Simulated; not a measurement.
# Charge state +1 of V_O-H in CaO (Fm-3m), part 2 of 2

How does the lattice of CaO (Fm-3m) respond to V_O-H at charge +1, and which states lie at the filling edge? The model is a cell of 54 host atoms with 1 O taken out and 1 H put in.

Plane-wave PAW DFT, r2SCAN; relaxation and single points of a defect supercell at fixed charge in a uniform background.

So far. Step 2 (Relaxation, r2SCAN): Neighbours of the added atoms: H54: Ca46 2.49, Ca44 2.50, Ca28 2.50 Å.

## (3) Levels and charges at this geometry

Level of this step: plane-wave PAW DFT, r2SCAN; single point of a charged defect supercell on the structure relaxed with r2SCAN; PAW set soft_1.

Defect states can disperse in a cell of this size, so the energy is taken again at a 2×2×2 shifted mesh, on the relaxed structure. This run also reports how far each state near the gap is spread.

The sampling is now a 2×2×2 shifted mesh.

Contents of qp1.point/input.yaml:

```yaml
crystal:
  checkpoint: "../qp1.relax.run"
  host: checkpoint
total_charge: 1
basis:
  ecutwfc: 500
  xc_grid: 2
hamiltonian:
  xc: r2scan
  pseudopotentials: { kind: paw, paw: { folder: soft_1 } }
kpoints:
  mp_grid: { grid: [2, 2, 2], shift: [0.5, 0.5, 0.5] }
scf:
  occupations: { method: fermi_dirac, width: 0.01 }
  max_iter: 100
output:
  forces: true
  eigenvalues: true
  charged_corrections:
    epsilon: 3.85
    static_epsilon: 16.67
    defect_position: [0.5, 0.5, 0.5]
  eigenstates: { localisation: true }
  populations: true
  band_densities: [{ bands: [v1, v1] }, { bands: [c1, c1] }]
  write_density: true
  write_potential: true
  volumetric_format: npy
  elf: true
checkpoint:
  read: "../qp1.relax.run"
  write: "../qp1.point.run"
  compress: false
  write_wavefunctions: false
  write_every: 100000
```

Launch:

```bash
$ dft run input.yaml --threads 4 --pin off --max-ram 15073MiB --backend cpu --events-out ev --progress --plain --runs-dir out
```

Numbers of over 12 decimals in the logs are rounded to 6 here.

What it wrote:

```text
[...]
crystal.checkpoint: the structure is that of <dir>, a `relax` run, at its step 6: its result, under r2scan at a charge of 1 e; 54 atoms read, 0 with a starting moment; crystal.structure_sha256 for this input is
[...]
Crystal: 54 atoms, lattice volume = 744.345 Å³
Basis set: ecut = 500 eV, 18883 PW (Γ), exchange–correlation on 150×150×150 points (8 copies of the dense FFT grid, shifted against one another)
Bands: 267, of which v1, the nominal top of the filled ones, is band 213 counted from 1 (212 counted from 0)
Symmetry: 1 space group operations
[...]
k-points: 4 of 8 (time reversal used)
[...]
SCF iter   6: F=-64095.609940 eV  HF=-64095.609940 eV  |F-HF|=1.59e-8  |Δ(HF+E_count)|=   9.00e-8  Δρ=2.21e-6  dr2=2.86e-8  dr2_τ=3.86e-9  ethr=2.35e-11  ⟨swp⟩=23.8  Hψ=8446  notcnv=0
SCF 1 converged in 6 iterations: F = -64095.609940 eV  dr2 = 2.86e-8
[...]
SCF converged after 6 iterations
Free energy (F): -64095.609940 eV
[...]
Internal energy: -64095.609940 eV  (E = F + TS)
E sigma→0 (E₀):  -64095.609940 eV
Fermi energy:    9.534767 eV
[...]
--- Forces (eV/Å), atoms counted from 1 ---
  atom   1  Ca    -0.00104362     0.00445686     0.00036255
  atom   2  O     -0.00106917     0.00454509    -0.00000257
  [... 13 atoms left out ...]
  atom  16  O     -0.00208724     0.00438868    -0.00073197
  [... 9 atoms left out ...]
  atom  26  O     -0.00342832    -0.00341105     0.00003358
  [... 1 atom left out ...]
  atom  28  Ca     0.01144250     0.01194221     0.01985357
  [... 2 atoms left out ...]
  atom  31  O      0.00008105     0.00454767    -0.00110770
  atom  32  Ca     0.00970710     0.02081455     0.01169120
  [... 1 atom left out ...]
  atom  34  Ca    -0.02227128    -0.00908841    -0.01374610
  [... 9 atoms left out ...]
  atom  44  Ca     0.02535601     0.01326541     0.01390468
  [... 1 atom left out ...]
  atom  46  Ca    -0.00967237    -0.01799185    -0.01104938
  [... 3 atoms left out ...]
  atom  50  Ca    -0.01303934    -0.01045523    -0.02326658
  [... 3 atoms left out ...]
  atom  54  H      0.00192992    -0.01315266     0.00017346
  max |Σ_I F_I| component: 8.66e-2 eV/Å
--- Charged-cell corrections in eV (Makov–Payne, q = +1.000 e, ε = 3.850 of the electrons, 16.670 with the ions) ---
[...]
E_corr1          = +0.595995  (monopole, q²α_M/2εL)
  F Makov-Payne    = n/a  (the rows are of the electrons' constant alone; dft place-levels tells what screens the charge)
[...]
--- Band table (eV) ---
[...]
[... further k-points left out ...]
--- Löwdin populations: 54 sites ---
  site symbol       q [e]
     0     Ca      8.3308
     1      O      7.3641
  [... 13 atoms left out ...]
    15      O      7.3642
  [... 9 atoms left out ...]
    25      O      7.3643
  [... 1 atom left out ...]
    27     Ca      8.3420
  [... 2 atoms left out ...]
    30      O      7.3642
    31     Ca      8.3419
  [... 1 atom left out ...]
    33     Ca      8.3420
  [... 9 atoms left out ...]
    43     Ca      8.3420
  [... 1 atom left out ...]
    45     Ca      8.3421
  [... 3 atoms left out ...]
    49     Ca      8.3420
  [... 3 atoms left out ...]
    53      H      1.6595
  spilling = 0.018262 (of n_electrons = 426.000000)
--- Band densities, each state counted as filled ---
  window                                       electrons  max residual (eV)  cut levels
  bands: [v1, v1]                               2.000000             1.5e-9           1
  bands: [c1, c1]                               2.000000             1.4e-4           0
```

Elapsed: 83 s, on 4 threads of Arm Neoverse V2, shared host; peak memory 4.6 GiB; 5.3 min of CPU time.

In the SCF lines HF is the Harris–Foulkes energy and dr2 the Hartree energy of the density residual, in eV; the loop may stop once dr2 is under the threshold and the program's other checks hold. Hψ counts applications of the Hamiltonian.

Under r2SCAN at a 2×2×2 shifted mesh the largest force component on this structure is 0.03 eV/Å.

States next to the filling edge at the first k-point, on the run's own zero (eigenstates.tsv). The participation number counts the atoms that a state is spread over, of 54; bands count from 0.

| spin | band | energy (eV) | occupation | participation | largest share on | share |
| --- | --- | --- | --- | --- | --- | --- |
| both | 207 | 7.013 | 2.00 | 20.0 | O2 | 0.09 |
| both | 208 | 7.013 | 2.00 | 19.9 | O2 | 0.09 |
| both | 209 | 7.021 | 2.00 | 20.2 | O8 | 0.07 |
| both | 210 | 7.146 | 2.00 | 25.7 | O2 | 0.06 |
| both | 211 | 7.267 | 2.00 | 24.3 | O8 | 0.06 |
| both | 212 | 7.267 | 2.00 | 24.3 | O35 | 0.06 |
| both | 213 | 12.038 | 0.00 | 44.0 | Ca1 | 0.04 |
| both | 214 | 12.050 | 0.00 | 46.0 | Ca30 | 0.03 |
| both | 215 | 12.050 | 0.00 | 46.0 | Ca15 | 0.03 |
| both | 216 | 12.506 | 0.00 | 44.9 | Ca42 | 0.03 |
| both | 217 | 12.506 | 0.00 | 44.9 | Ca11 | 0.03 |

Under r2SCAN at the first k-point of a 2×2×2 shifted mesh, the highest filled state is spread over 24 of 54 atoms, and the lowest empty one, 4.77 eV above it, is spread over 44 of 54 atoms.

Löwdin populations of the atoms near the centre, and their excess over far atoms of the same element, which can also hold differences between inequivalent host sites (the log counts sites from 0):

| atom | distance from the centre (Å) | electrons | excess |
| --- | --- | --- | --- |
| H54 | 0.02 | 1.659 | - |
| Ca32 | 2.48 | 8.342 | 0.007 |
| Ca50 | 2.49 | 8.342 | 0.007 |
| Ca34 | 2.50 | 8.342 | 0.007 |
| Ca44 | 2.50 | 8.342 | 0.007 |
| Ca28 | 2.50 | 8.342 | 0.007 |
| Ca46 | 2.51 | 8.342 | 0.007 |
| O31 | 3.35 | 7.364 | 0.000 |

Smooth density of the highest filled band in the ac plane at fractional y = 0.500, through the centre, with atoms of O and H within 0.45 Å of it.

Ten steps, logarithmic in the rise over the least value, from '_' (0.00 × 1e-2 Å⁻³) to '@' (9.97 × 1e-2 Å⁻³), each cell a mean:
```
____....______________..::..____________..::--::..________
__..::----..________..--====::________..::==++++--..______
__..--++**++--..____..--**##**::________::++##@@##--..____
__..--++%%%%++--..____::++%%%%##==::____..--**@@@@##==::__
____..--**%%##==::______..--##%%##==::____..--**@@@@##==::
..____..--++++==::..________--****==::..______::++##**++::
________....::::::..________..::----::__________::--==--::
______________....______________......____________........
__..::::..______________________________..::::..__________
..::==++==::____________________________::==++==::________
__::==##%%++..__________________________::==##%%**..______
__..--**%%%%++::..______________________..::++%%%%++--..__
______..++%%%%++::..________________________..==%%%%**--..
________::++**++--..__________________________..++**++--..
__________::----::..____________________________..----::..
______________....________________________________......__
..::--::..__________..::::::..__________........__________
..--++++++::________..--==++--..________..::----::..______
..--**%%%%**::..____..--**%%##--..______..--++****--..____
__::==##@@@@**--..____::==##%%##++::______::++##%%**--..__
____..--##@@@@**--..____..--**%%##==::____..--++####++::__
______..--**##**==::________--++**==::..____..::==++==::..
________..::====--..__________::----::__________..::::..__
____________......________________..______________________
```
Columns run along a (10.2 Å), rows up along c (10.2 Å). Atoms in or near the plane, at fractional coordinates: O at (0.17, 0.17), O at (0.17, 0.50), O at (0.17, 0.83), O at (0.50, 0.17), O at (0.50, 0.83), O at (0.83, 0.17), O at (0.83, 0.50), O at (0.83, 0.83), H at (0.50, 0.50).

Smooth density of the lowest empty band in the ac plane at fractional y = 0.500, through the centre, with atoms of O and H within 0.45 Å of it.

Values in units of 1e-3 Å⁻³, 13 rows by 16 columns, each cell a mean:
```
2.5 1.6 1.3 1.8 2.6 2.0 1.6 2.2 3.1 4.1 3.3 1.5 1.0 1.4 2.9 3.8
2.0 0.9 1.1 0.9 1.4 1.7 0.8 0.9 1.5 1.6 2.4 1.3 0.6 1.3 1.2 2.4
2.0 1.1 1.1 1.1 0.8 1.9 1.5 1.2 1.0 0.6 1.7 2.0 1.1 1.3 0.7 1.2
2.4 2.3 1.2 1.0 1.1 2.2 3.1 2.5 1.7 1.4 1.6 2.8 2.4 1.3 1.1 1.5
2.1 1.5 1.4 2.0 2.7 2.2 2.0 3.0 4.6 5.3 3.5 1.7 1.6 1.7 2.7 3.3
2.9 0.9 0.9 1.1 2.6 3.0 1.4 0.9 3.0 5.6 5.3 1.8 0.4 0.9 2.0 4.1
3.7 1.8 1.6 1.1 1.4 4.0 3.8 1.6 0.7 2.3 3.9 2.5 0.8 1.9 1.2 2.9
4.1 3.1 1.2 0.6 1.0 4.0 6.3 4.6 2.0 1.0 2.2 3.2 1.8 0.9 0.7 1.9
2.5 2.6 1.9 2.0 2.0 2.3 3.8 4.3 3.6 2.7 2.2 2.2 2.1 1.6 1.8 2.0
1.6 0.8 0.8 1.6 2.8 2.1 0.9 0.9 1.4 2.6 2.6 1.2 0.7 0.8 1.6 2.5
1.7 0.8 1.4 1.2 1.3 2.0 0.9 1.0 1.8 1.0 1.8 1.2 0.8 1.6 0.8 1.6
3.0 2.0 1.1 0.6 0.9 2.4 2.6 1.7 1.2 0.7 1.4 2.0 1.1 0.9 0.9 1.6
3.3 3.4 2.0 1.5 1.6 2.5 4.0 3.9 3.2 2.5 2.0 2.4 2.2 1.7 2.0 2.4
```
Columns run along a (10.2 Å), rows up along c (10.2 Å). Atoms in or near the plane, at fractional coordinates: O at (0.17, 0.17), O at (0.17, 0.50), O at (0.17, 0.83), O at (0.50, 0.17), O at (0.50, 0.83), O at (0.83, 0.17), O at (0.83, 0.50), O at (0.83, 0.83), H at (0.50, 0.50).

Electrostatic potential energy in the ac plane at fractional y = 0.500, through the centre, with atoms of O and H within 0.45 Å of it. With pseudopotentials it is smooth inside the atoms' cores, unlike the true potential.

Ten even steps from '_' (-28 eV) to '@' (12 eV), each cell a mean:
```
@@@@@@@@@@@@@@@@@@@@@@@@@@@@@@@@@@@@@@@@@@@@@@@@@@@@@@@@@@
@@@@@@@@@@@@@@@@@@@@@@@@@@@@@@@@@@@@@@@@@@@@@@%%@@@@@@@@@@
@@@@@@==::++%%@@@@@@@@@@##::--**@@@@@@@@@@@@++::--##@@@@@@
@@@@@@--____--@@@@@@@@@@##..____**@@@@@@@@@@++____..##@@@@
@@@@@@%%::__..##@@@@@@@@@@++..__::@@@@@@@@@@@@==____++@@@@
@@@@@@@@%%**++%%@@@@@@@@@@@@##++**@@@@@@@@@@@@@@##++%%@@@@
@@@@@@@@@@@@@@@@@@@@@@@@@@@@@@@@@@@@@@@@@@@@@@@@@@@@@@@@@@
@@@@@@@@@@@@@@@@@@@@@@@@@@@@@@@@@@@@@@@@@@@@@@@@@@@@@@@@@@
@@@@@@@@@@@@@@@@@@@@@@@@@@@@@@@@@@@@@@@@@@@@@@@@@@@@@@@@@@
@@@@@@@@@@@@@@@@@@@@@@@@@@@@@@@@@@@@@@@@@@@@@@%%@@@@@@@@@@
@@@@@@==::==%%@@@@@@@@@@@@%%##@@@@@@@@@@@@@@++::--%%@@@@@@
@@@@@@--____--%%@@@@@@@@@@**..==@@@@@@@@@@@@++____::%%@@@@
@@@@@@%%::__..##@@@@@@@@@@@@++==%%@@@@@@@@@@%%--____++@@@@
@@@@@@@@@@**++%%@@@@@@@@@@@@@@@@@@@@@@@@@@@@@@@@##++%%@@@@
@@@@@@@@@@@@@@@@@@@@@@@@@@@@@@@@@@@@@@@@@@@@@@@@@@@@@@@@@@
@@@@@@@@@@@@@@@@@@@@@@@@@@@@@@@@@@@@@@@@@@@@@@@@@@@@@@@@@@
@@@@@@@@@@@@@@@@@@@@@@@@@@@@@@@@@@@@@@@@@@@@@@@@@@@@@@@@@@
@@@@@@@@@@@@@@@@@@@@@@@@@@%%@@@@@@@@@@@@@@@@@@%%@@@@@@@@@@
@@@@@@--::==%%@@@@@@@@@@##::::++@@@@@@@@@@@@==..--##@@@@@@
@@@@@@--____--@@@@@@@@@@%%..____++@@@@@@@@@@++____..%%@@@@
@@@@@@%%::__..##@@@@@@@@@@**..__::@@@@@@@@@@%%==____++@@@@
@@@@@@@@%%****%%@@@@@@@@@@@@%%**##@@@@@@@@@@@@@@##**%%@@@@
@@@@@@@@@@@@@@@@@@@@@@@@@@@@@@@@@@@@@@@@@@@@@@@@@@@@@@@@@@
@@@@@@@@@@@@@@@@@@@@@@@@@@@@@@@@@@@@@@@@@@@@@@@@@@@@@@@@@@
```
Columns run along a (10.2 Å; values clipped at the 3rd and 97th percentile), rows up along c (10.2 Å). Atoms in or near the plane, at fractional coordinates: O at (0.17, 0.17), O at (0.17, 0.50), O at (0.17, 0.83), O at (0.50, 0.17), O at (0.50, 0.83), O at (0.83, 0.17), O at (0.83, 0.50), O at (0.83, 0.83), H at (0.50, 0.50).

From the caveats of place-levels on the r2SCAN run of this state at a 2×2×2 shifted mesh, each cut to its opening words:

- charge +1: how wide its charge is, is not read beside other atoms or cores, and a band state would take no correction
- charge +1: its alignment with the host at atomic sites is doubtful: the cell is too small to show whether the defect's potential has decayed: take a larger one

## (4) Summary of results

```json
{"charge": "+1", "total moment": "none, the run has no spin polarisation", "energy gained in the first finished relaxation of this state as set up": "2.63 eV, from the start as set up", "largest displacement from the places given at the start": "0.68 Å", "atoms nearest to the centre": "H 0.02, Ca 2.48, Ca 2.49, Ca 2.50, Ca 2.50, Ca 2.50, Ca 2.51 Å", "highest filled state at the first k-point": "spread over 24 of 54 atoms", "lowest empty state at the first k-point": "4.77 eV above it, spread over 44 of 54 atoms"}
```

At charge +1 the cell relaxes by 2.63 eV from its start (a figure that depends in part on that start) in its first finished relaxation; after the last one (r2SCAN) atoms stand up to 0.68 Å from the places given at the start; at the first k-point the highest filled state is spread over 24 of 54 atoms and the lowest empty one lies 4.77 eV above it. place-levels (r2SCAN) holds charge +1 at 0 μB (lowest) and 2 μB (4.62 eV over the lowest), and puts (+2/+1) at 0.00 eV (with band filling) and (+1/0) at 4.23 eV (with band filling) above the valence top, with a gap of 4.20 eV. The energy fell by 2.626 eV from the randomly displaced start; against the sites as typed, H54 ends farthest off, by 0.68 Å, once the mean shift is taken out. Against a neutral run at the same places, place-levels reads the difference in charge as wide (4.01 Å where it is widest against the cell, wide from 1.44 Å); the carrier so read can be that of either run. What this leaves open: r2SCAN makes the gap too small and tends to spread out bound carriers.

[Logs are printed without paths, hosts, clocks, repeated set-up lines and the standing remarks that a program may print on its own settings, such as how far it seeks lower states.]

[Hosts, paths, dates, database ids (printed as entryN), source tags and the programs' standing remarks are cut or masked in the printed files.]

[A defect's name tells the site on which it was built; relaxed atoms can leave that site.]

[For some hosts the program warned that the k-mesh of the response run may be too coarse for force constants and the static dielectric constant; such warnings are not shown here.]
